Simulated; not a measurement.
**BaCo2As2: which magnetic order is lowest**

A self-consistent run ends on one state, which hangs on the start. Several orders of BaCo2As2 are therefore started and their energies compared.

Program: an electronic-structure code. Level of theory: PBEsol; plane-wave spin-polarised DFT, collinear, default PAW files, self-consistent single point. Results are calculated unless marked as measured.

In doubt: warnings of the run leave room for a lower electronic state (step 5), so energies may not be the lowest and differences between runs may mislead.

**1. Starting point**

The structure is tetragonal, space group I4/mmm (No. 139). The conventional cell has a = 4.002 Å, b = 4.002 Å, c = 12.391 Å, α = 90.00°, β = 90.00°, γ = 90.00°. Ba has 8 As at 3.43 Å and 8 Co at 3.69 Å nearest. Nearest to Co lie 4 As at 2.31 Å and 4 Co at 2.83 Å and 4 Ba at 3.69 Å. Nearest to As lie 4 Co at 2.31 Å and 4 Ba at 3.43 Å. Farther neighbours are not listed.

**2. Start 1: ferro ++**

A self-consistent run from these starting moments shows which magnetic state they lead to.

All moments start parallel, the simplest order.

Contents of input.yaml:

```yaml
crystal:
  lattice:
    - [-2.0009678431, 2.0009678431, 6.1956056272]
    - [2.0009678431, -2.0009678431, 6.1956056272]
    - [2.0009678431, 2.0009678431, -6.1956056272]
  atoms:
    - { symbol: Ba, position: [0.0, 0.0, 0.0] }
    - { symbol: Co, position: [0.75, 0.25, 0.5], spin: 2.0 }
    - { symbol: Co, position: [0.25, 0.75, 0.5], spin: 2.0 }
    - { symbol: As, position: [0.65708188, 0.65708188, 0.0] }
    - { symbol: As, position: [0.34291812, 0.34291812, 0.0] }
magnetization:
  spin_polarized: true
kpoints:
  mp_grid: { grid: [16, 16, 16] }
hamiltonian:
  xc: pbesol
scf:
  occupations: { method: fermi_dirac, width: 0.05 }
checkpoint:
  write: ground.run
  compress: false
  write_wavefunctions: false
  write_every: 100000
```

Command:

```
> dft run input.yaml --threads 8 --pin off --max-ram 15360MiB --backend cpu --events-out ev --progress --plain --runs-dir out
```

Numbers of over 12 decimals in the logs are rounded to 6 here.

The log of the run:

```text
basis.fft_grid_basis auto: the FFT boxes are laid along the combinations [[1, 0, 1], [0, 1, 1], [0, 0, 1]] of the cell's own vectors, 4.002, 4.002 and 6.811 Å long. The dense box has 27×27×48 points. Along the cell's own vectors, as sized, it would have 48×48×48, 3.16 times as many. Of the 16 symmetry operations that the crystal satisfies within crystal.symmetry.tolerance (time reversal apart; of a slab, those that k [...]
Engine: dft, aarch64-unknown-linux-gnu
Pseudopotentials: kind: paw
Pseudopotential: Ba, paw, valence charge 10, recommended cutoff 420 eV (normal), Ba.paw
Pseudopotential: Co, paw, valence charge 17, recommended cutoff 420 eV (normal), Co.paw
Pseudopotential: As, paw, valence charge 15, recommended cutoff 420 eV (normal), As.paw
Functional definition: PBEsol
  exchange = pbesol_x
  correlation = pbesol_c
Crystal: 5 atoms, lattice volume = 99.226 Å³
Basis set: ecut = 420 eV, 1953 PW (Γ), FFT grids on a1+a3, a2+a3, a3
Bands: 47, of which v1, the nominal top of the filled ones, is band 37 counted from 1 (36 counted from 0)
Symmetry: 16 space group operations
Space group: I4/mmm (ITA 139), of the structure as read, at distance tolerance 4.6e-5 Å
Magnetic group: BNS 139.531 (UNI 1191), of the structure as read, at distance tolerance 4.6e-5 Å
k-points: 349 of 4096
Non-local potential: Ba, projectors of the file, l = 0: 3, l = 1: 2, l = 2: 2, l = 3: 2
Non-local potential: Co, projectors of the file, l = 0: 3, l = 1: 2, l = 2: 3, l = 3: 1
Non-local potential: As, projectors of the file, l = 0: 2, l = 1: 2, l = 2: 3, l = 3: 1
PAW form: soft (Blöchl's): semilocal exchange-correlation on the pseudo side does not see the compensation charge
PAW frozen core: Ba, regenerated for the run's functional, and the local potential with it (the file was generated under x = pbe(κ = 0.804, μ = 0.219515), c = pbe(β = 0.066725))
PAW frozen core: Co, regenerated for the run's functional, and the local potential with it (the file was generated under x = pbe(κ = 0.804, μ = 0.219515), c = pbe(β = 0.066725))
PAW frozen core: As, regenerated for the run's functional, and the local potential with it (the file was generated under x = pbe(κ = 0.804, μ = 0.219515), c = pbe(β = 0.066725))
PAW one-centre angular grid: Ba, 194 points (default); XC on 64 Gauss nodes
PAW one-centre angular grid: Co, 590 points (default); XC on 64 Gauss nodes
PAW one-centre angular grid: As, 590 points (default); XC on 64 Gauss nodes
Initial density: superposition of atomic densities (chi_scale 0.1, normalization cell, long waves kept (reshape's long-wave potential 0.02 eV rms))
Starting moments: Σ|m| = 4 μB on 2 of 5 sites
Initial wavefunctions: pseudopotential atomic-orbital guess
Functional: x = pbesol(κ = 0.804, μ = 0.123457), c = pbesol(β = 0.046)
SCF iter   1: F=—  HF=-25677.001967 eV  |F-HF|=—  |Δ(HF+E_count)|=         —  Δρ=7.61e-2 (↑7.61e-2 ↓3.90e-2)  dr2=7.28e0  dr2_m=2.51e0  M=2.054 μB ∫|m|=2.347 μB  β_m=0.30  ethr=3.10e-3  ⟨swp⟩=9.0  Hψ=161410  notcnv=0  defer=219
Mixer restart at iter 1: flushing history
preconditioner: auto → Kerker (q_TF=auto, 2.598 Å⁻¹)  [metal: Δε(μ)=0.001 eV  Ē_g=8.205 eV  σ=0.050 eV  W_gap=0.00  n_scr=32 (ndim 8)  ℏωp=22.4 eV  f_vac=0.000  D(μ)=5.71/eV (n_scr^D=54)]
spin=Collinear: Kerker preconditioning applied to the charge; magnetization (m = ρ↑ − ρ↓) channel mixes plain (no charge-response kernel on spin).
SCF iter   2: F=—  HF=-25675.975484 eV  |F-HF|=—  |Δ(HF+E_count)|=    1.03e0  Δρ=5.85e-2 (↑4.75e-2 ↓5.85e-2)  dr2=2.56e0  dr2_m=2.31e0  M=1.699 μB ∫|m|=1.948 μB  β_m=0.65  ethr=3.10e-3  ⟨swp⟩=3.0  Hψ=48381  notcnv=0  defer=1337
SCF iter   3: F=—  HF=-25677.781843 eV  |F-HF|=—  |Δ(HF+E_count)|=    1.81e0  Δρ=3.39e-2 (↑3.39e-2 ↓2.60e-2)  dr2=4.07e-1  dr2_m=7.38e-1  M=1.272 μB ∫|m|=1.455 μB  β_m=0.82  ethr=3.10e-3  ⟨swp⟩=3.1  Hψ=53033  notcnv=0  defer=1339
SCF iter   4: F=—  HF=-25678.161195 eV  |F-HF|=—  |Δ(HF+E_count)|=   3.79e-1  Δρ=2.46e-2 (↑2.46e-2 ↓2.00e-2)  dr2=1.70e0  dr2_m=6.57e-3  M=1.059 μB ∫|m|=1.135 μB  β_m=0.69  ethr=5.50e-4  ⟨swp⟩=3.3  Hψ=74672  notcnv=0  defer=1292
SCF iter   5: F=—  HF=-25677.885123 eV  |F-HF|=—  |Δ(HF+E_count)|=   2.76e-1  Δρ=3.21e-3 (↑3.21e-3 ↓2.10e-3)  dr2=3.81e-2  dr2_m=1.83e-3  M=1.106 μB ∫|m|=1.197 μB  β_m=0.69  ethr=5.50e-4  ⟨swp⟩=3.0  Hψ=68546  notcnv=0  defer=1292
SCF iter   6: F=—  HF=-25677.883717 eV  |F-HF|=—  |Δ(HF+E_count)|=   1.41e-3  Δρ=4.56e-3 (↑4.56e-3 ↓2.19e-3)  dr2=2.34e-2  dr2_m=1.56e-3  M=1.103 μB ∫|m|=1.194 μB  β_m=0.85  ethr=5.15e-5  ⟨swp⟩=2.1  Hψ=69134  notcnv=0  defer=1260
SCF iter   7: F=—  HF=-25677.885486 eV  |F-HF|=—  |Δ(HF+E_count)|=   1.77e-3  Δρ=2.29e-3 (↑6.78e-4 ↓2.29e-3)  dr2=7.14e-3  dr2_m=7.14e-4  M=1.093 μB ∫|m|=1.179 μB  β_m=0.79  ethr=3.16e-5  ⟨swp⟩=2.7  Hψ=64078  notcnv=0  defer=1265
SCF iter   8: F=—  HF=-25677.885531 eV  |F-HF|=—  |Δ(HF+E_count)|=   4.53e-5  Δρ=5.23e-4 (↑5.23e-4 ↓1.50e-4)  dr2=3.69e-4  dr2_m=5.03e-5  M=1.099 μB ∫|m|=1.187 μB  β_m=0.90  ethr=9.65e-6  ⟨swp⟩=2.0  Hψ=56520  notcnv=0  defer=1265
SCF iter   9: F=—  HF=-25677.885535 eV  |F-HF|=—  |Δ(HF+E_count)|=   4.06e-6  Δρ=3.59e-4 (↑1.08e-4 ↓3.59e-4)  dr2=1.84e-4  dr2_m=1.64e-5  M=1.101 μB ∫|m|=1.189 μB  β_m=0.91  ethr=4.98e-7  ⟨swp⟩=2.0  Hψ=40251  notcnv=0  defer=1265
SCF iter  10: F=—  HF=-25677.885533 eV  |F-HF|=—  |Δ(HF+E_count)|=   2.47e-6  Δρ=1.07e-4 (↑6.05e-5 ↓1.07e-4)  dr2=7.08e-6  dr2_m=5.76e-6  M=1.100 μB ∫|m|=1.188 μB  β_m=0.96  ethr=2.48e-7  ⟨swp⟩=2.0  Hψ=38456  notcnv=0  defer=1265
SCF iter  11: F=—  HF=-25677.885532 eV  |F-HF|=—  |Δ(HF+E_count)|=   6.72e-7  Δρ=1.22e-5 (↑1.05e-5 ↓1.22e-5)  dr2=4.33e-7  dr2_m=7.27e-8  M=1.099 μB ∫|m|=1.188 μB  β_m=0.97  ethr=9.56e-9  ⟨swp⟩=2.0  Hψ=56378  notcnv=0  defer=1265
SCF iter  12: F=—  HF=-25677.885532 eV  |F-HF|=—  |Δ(HF+E_count)|=   1.05e-7  Δρ=7.01e-6 (↑4.05e-6 ↓7.01e-6)  dr2=1.66e-7  dr2_m=2.78e-9  M=1.099 μB ∫|m|=1.188 μB  β_m=0.99  ethr=5.85e-10  ⟨swp⟩=2.1  Hψ=54381  notcnv=0  defer=1265
SCF iter  13: F=—  HF=-25677.885532 eV  |F-HF|=—  |Δ(HF+E_count)|=   6.80e-9  Δρ=4.56e-6 (↑4.56e-6 ↓3.99e-6)  dr2=6.26e-8  dr2_m=1.19e-10  M=1.099 μB ∫|m|=1.188 μB  β_m=0.99  ethr=2.24e-10  ⟨swp⟩=1.3  Hψ=33449  notcnv=0  defer=1265
SCF iter  14: F=-25677.885532 eV  HF=-25677.885532 eV  |F-HF|=1.33e-8  |Δ(HF+E_count)|=   2.50e-9  Δρ=2.08e-6 (↑1.91e-6 ↓2.08e-6)  dr2=1.43e-8  dr2_m=1.27e-11  M=1.099 μB ∫|m|=1.188 μB  ethr=8.46e-11  ⟨swp⟩=11.0  Hψ=126470  notcnv=0
SCF 1 converged in 14 iterations: F = -25677.885532 eV  dr2 = 1.43e-8
  greatest PAW one-centre occupation: 1.001 electrons in one spin orbital (limit 2), on the Co atom at site 2 (counted from 0), in its partial waves of l = 1
SCF converged after 14 iterations
Magnetization: 1.0994 μB (37.5497 up, 36.4503 down)
Absolute magnetization: 1.1885 μB (∫|ρ↑−ρ↓|, with the PAW one-centre terms)
Spin contamination: 0.0277 ħ² per cell (⟨S²⟩ above its minimum at these occupations)
Per-site moments (μB) at R_I (Å): [(0.014255, 1.416765), (0.529601, 0.952287), (0.529601, 0.952287), (-0.000612063, 0.952287), (-0.000612063, 0.952287)]
Free energy (F): -25677.885532 eV
Harris-Foulkes:  -25677.885532 eV  (|F-HF|=1.33e-8)
Internal energy: -25677.858141 eV  (E = F + TS)
E sigma→0 (E₀):  -25677.871836 eV
Entropy (-TS):   -0.027391 eV (-5.478 meV/atom)
Fermi energy:    12.615215 eV
--- Per-component energies (eV) ---
  E_band       = -1098.385603
  E_kinetic    = 1288.565836
  E_local      = -13912.695576  (includes V_loc(G=0)·N_el)
  E_nonlocal   = -355.185064
  E_hartree    = 6575.153819
  E_xc         = -640.894935
  E_vxc        = -704.837457  (∫ρ·V_xc dr)
  E_paw        = -11700.469322  (= ΣΔE_a)
  E_vpaw       = -564.556398  (= ΣTr[D̂ρ^β])
  E_aug_tail   = 0.000178  (compensation charges beyond the density's cutoff)
  E_ewald      = -6934.794207
  E_core_change = 2.461129  (= ΣΔE_core)
  E_smearing   = -0.027391  (= −TS)
  E_closure    = -0.000000  (closes the sum)
  Σ components = -25677.885532   (vs F -25677.885532, Δ=0.00e0)
```

It took 89 s on 8 threads of Arm Neoverse N1, shared host; peak memory 2.1 GiB; 12 min of CPU time.

Site moment by atom:

| atom | site moment (μB) |
| --- | --- |
| Ba1 | 0.014 |
| Co2 | 0.530 |
| Co3 | 0.530 |
| As4 | -0.001 |
| As5 | -0.001 |

The run ends ferromagnetic, with moments up to 0.530 μB.

**3. Start 2: antiferro +−**

Opposed moments come next; the k mesh has the same density, so that energies compare.

input.yaml, as its differences from that of step 2:

```diff
@@ -8,3 +8,3 @@
     - { symbol: Co, position: [0.75, 0.25, 0.5], spin: 2.0 }
-    - { symbol: Co, position: [0.25, 0.75, 0.5], spin: 2.0 }
+    - { symbol: Co, position: [0.25, 0.75, 0.5], spin: -2.0 }
     - { symbol: As, position: [0.65708188, 0.65708188, 0.0] }
```

The log of the run:

```text
[...]
Crystal: 5 atoms, lattice volume = 99.226 Å³
Basis set: ecut = 420 eV, 1953 PW (Γ), FFT grids on a1+a3, a2+a3, a3
Bands: 47, of which v1, the nominal top of the filled ones, is band 37 counted from 1 (36 counted from 0)
Symmetry: 8 space group operations
[...]
k-points: 349 of 4096 (time reversal used)
[...]
Starting moments: Σ|m| = 4 μB on 2 of 5 sites
Starting magnetic order: antiferromagnet; an inversion exchanges its spin sublattices: spin-degenerate at every k-point
[...]
SCF iter   1: F=—  HF=-25677.150296 eV  |F-HF|=—  |Δ(HF+E_count)|=         —  Δρ=6.50e-2 (↑6.50e-2 ↓6.50e-2)  dr2=8.42e0  dr2_m=2.85e0  M=0.000 μB ∫|m|=2.205 μB  β_m=0.30  ethr=3.10e-3  ⟨swp⟩=8.0  Hψ=159056  notcnv=0  defer=334
[...]
SCF iter  19: F=-25677.885532 eV  HF=-25677.885532 eV  |F-HF|=6.51e-10  |Δ(HF+E_count)|=  6.44e-10  Δρ=4.48e-7 (↑2.32e-7 ↓4.48e-7)  dr2=5.02e-10  dr2_m=1.44e-11  M=1.099 μB ∫|m|=1.188 μB  ethr=1.17e-11  ⟨swp⟩=2.0  Hψ=93984  notcnv=0
SCF 1 converged in 19 iterations: F = -25677.885532 eV  dr2 = 5.02e-10
[...]
WARN: the starting moments were not kept: 1 of 2 ended reversed and 1 kept their direction, counting a site from 0.1 of the cell's largest site moment. The largest reversed, site 2 (counted from 0, in the order of the report's site_moments_mub), started with -2.0 μB and closes at +5.3e-1 μB in its sphere. The starting moments cancel, and the net magnetisation is 1.1e0 μB in size, over 0.1 of its absolute magnetisatio [...]
SCF converged after 19 iterations
Magnetization: 1.0994 μB (37.5497 up, 36.4503 down)
Absolute magnetization: 1.1885 μB (∫|ρ↑−ρ↓|, with the PAW one-centre terms)
[...]
Per-site moments (μB) at R_I (Å): [(0.014255, 1.416765), (0.529602, 0.952287), (0.529604, 0.952287), (-0.000611842, 0.952287), (-0.000611842, 0.952287)]
Free energy (F): -25677.885532 eV
[...]
Internal energy: -25677.858141 eV  (E = F + TS)
E sigma→0 (E₀):  -25677.871837 eV
Entropy (-TS):   -0.027391 eV (-5.478 meV/atom)
Fermi energy:    12.615187 eV
[...]
```

Run time: 3.2 min. Hardware: 8 threads; peak memory 2.3 GiB; 25 min of CPU time.

Site moment by atom:

| atom | site moment (μB) |
| --- | --- |
| Ba1 | 0.014 |
| Co2 | 0.530 |
| Co3 | 0.530 |
| As4 | -0.001 |
| As5 | -0.001 |

The run ends ferromagnetic, with moments up to 0.530 μB; some typed moments turned over.

**4. Order 3, typed as antiferro q=(1/2,1/2,1/2) +−+−**

Wavevectors q are in fractions of the reciprocal vectors of the first cell as typed.

The cell is doubled to 10 atoms to hold this order.

input.yaml, the sections that differ from step 3:

```yaml
crystal:
  lattice:
    - [-4.0019356862, 4.0019356862, 12.3912112544]
    - [0.0, 0.0, 12.3912112544]
    - [0.0, 4.0019356862, 0.0]
  atoms:
    - { symbol: Ba, position: [0.0, 0.0, 0.0] }
    - { symbol: Ba, position: [0.5, 0.0, 0.0] }
    - { symbol: Co, position: [0.0, 0.25, 0.5], spin: 2.0 }
    - { symbol: Co, position: [0.5, 0.25, 0.5], spin: -2.0 }
    - { symbol: Co, position: [0.5, 0.75, 0.5], spin: 2.0 }
    - { symbol: Co, position: [0.0, 0.75, 0.5], spin: -2.0 }
    - { symbol: As, position: [0.0, 0.65708188, 0.0] }
    - { symbol: As, position: [0.5, 0.65708188, 0.0] }
    - { symbol: As, position: [0.0, 0.34291812, 0.0] }
    - { symbol: As, position: [0.5, 0.34291812, 0.0] }
kpoints:
  mp_grid: { grid: [8, 16, 16] }
# magnetization, hamiltonian, scf, checkpoint: as in step 3
```

The log of the run:

```text
[...]
Crystal: 10 atoms, lattice volume = 198.451 Å³
Basis set: ecut = 420 eV, 3889 PW (Γ)
Bands: 94, of which v1, the nominal top of the filled ones, is band 74 counted from 1 (73 counted from 0)
Symmetry: 16 space group operations
[...]
k-points: 205 of 2048
[...]
Starting moments: Σ|m| = 8 μB on 4 of 10 sites
[...]
Free energy (F): -51355.765934 eV
[...]
Internal energy: -51355.707728 eV  (E = F + TS)
E sigma→0 (E₀):  -51355.736831 eV
Entropy (-TS):   -0.058207 eV (-5.821 meV/atom)
Fermi energy:    12.614779 eV
[...]
[key lines of the parts left out:]
SCF converged after 14 iterations
Magnetization: 0.0000 μB (74.0000 up, 74.0000 down)
```

Elapsed: 3 min, on 8 threads; peak memory 4.5 GiB; 24 min of CPU time.

Site moment by atom:

| atom | site moment (μB) |
| --- | --- |
| Ba1 | 0.000 |
| Ba2 | 0.000 |
| Co3 | 0.508 |
| Co4 | -0.508 |
| Co5 | 0.508 |
| Co6 | -0.508 |
| As7 | 0.001 |
| As8 | -0.001 |
| As9 | -0.001 |
| As10 | 0.001 |

The run ends antiferromagnetic, with moments up to 0.508 μB, 0.513 meV an atom above the first run in free energy.

**5. Start 4: antiferro q=(0,0,1/2) +−−+**

The density is converged from the given moments; the state reached depends on that start.

This order needs a doubled cell of 10 atoms.

This run holds the same structure in another cell (a 13.623 → 6.811 Å, b 12.391 → 6.811 Å, c 4.002 → 13.623 Å, α 90.0 → 145.8°, β 72.9 → 145.8°, γ 24.5 → 49.1°).

input.yaml, the sections that differ from step 4:

```yaml
crystal:
  lattice:
    - [-2.0009678431, 2.0009678431, 6.1956056272]
    - [2.0009678431, -2.0009678431, 6.1956056272]
    - [4.0019356862, 4.0019356862, -12.3912112544]
  atoms:
    - { symbol: Ba, position: [0.0, 0.0, 0.0] }
    - { symbol: Ba, position: [0.0, 0.0, 0.5] }
    - { symbol: Co, position: [0.75, 0.25, 0.25], spin: 2.0 }
    - { symbol: Co, position: [0.75, 0.25, 0.75], spin: -2.0 }
    - { symbol: Co, position: [0.25, 0.75, 0.25], spin: -2.0 }
    - { symbol: Co, position: [0.25, 0.75, 0.75], spin: 2.0 }
    - { symbol: As, position: [0.65708188, 0.65708188, 0.0] }
    - { symbol: As, position: [0.65708188, 0.65708188, 0.5] }
    - { symbol: As, position: [0.34291812, 0.34291812, 0.0] }
    - { symbol: As, position: [0.34291812, 0.34291812, 0.5] }
kpoints:
  mp_grid: { grid: [16, 16, 8] }
# magnetization, hamiltonian, scf, checkpoint: as in step 4
```

The log of the run:

```text
[...]
Crystal: 10 atoms, lattice volume = 198.451 Å³
Basis set: ecut = 420 eV, 3895 PW (Γ), FFT grids on a1+a2+a3, a2, −a1+a2
Bands: 94, of which v1, the nominal top of the filled ones, is band 74 counted from 1 (73 counted from 0)
Symmetry: 8 space group operations
[...]
k-points: 333 of 2048
[...]
Starting moments: Σ|m| = 8 μB on 4 of 10 sites
[...]
Free energy (F): -51355.705582 eV
[...]
Internal energy: -51355.624243 eV  (E = F + TS)
E sigma→0 (E₀):  -51355.664912 eV
Entropy (-TS):   -0.081339 eV (-8.134 meV/atom)
Fermi energy:    12.633517 eV
[...]
[key lines of the parts left out:]
SCF converged after 13 iterations
Magnetization: 0.0000 μB (74.0000 up, 74.0000 down)
```

It took 7.5 min on 8 threads; peak memory 11 GiB.

The run ends antiferromagnetic, with moments up to 0.434 μB, 6.55 meV an atom above the first run in free energy.

[end of part 1 of 2]

[Logs and program files are shortened in this print: banners, set-up blocks, solver, clock and traceback lines can be left out without a mark of their own.]

[Logs are printed without paths, hosts, clocks, repeated set-up lines and the standing remarks that a program may print on its own settings, such as how far it seeks lower states.]

[Hosts, paths, dates, database ids (printed as entryN), source tags and the programs' standing remarks are cut or masked in the printed files.]

[Where a cell is said to come from a database of computed structures, the database is the Materials Project.]
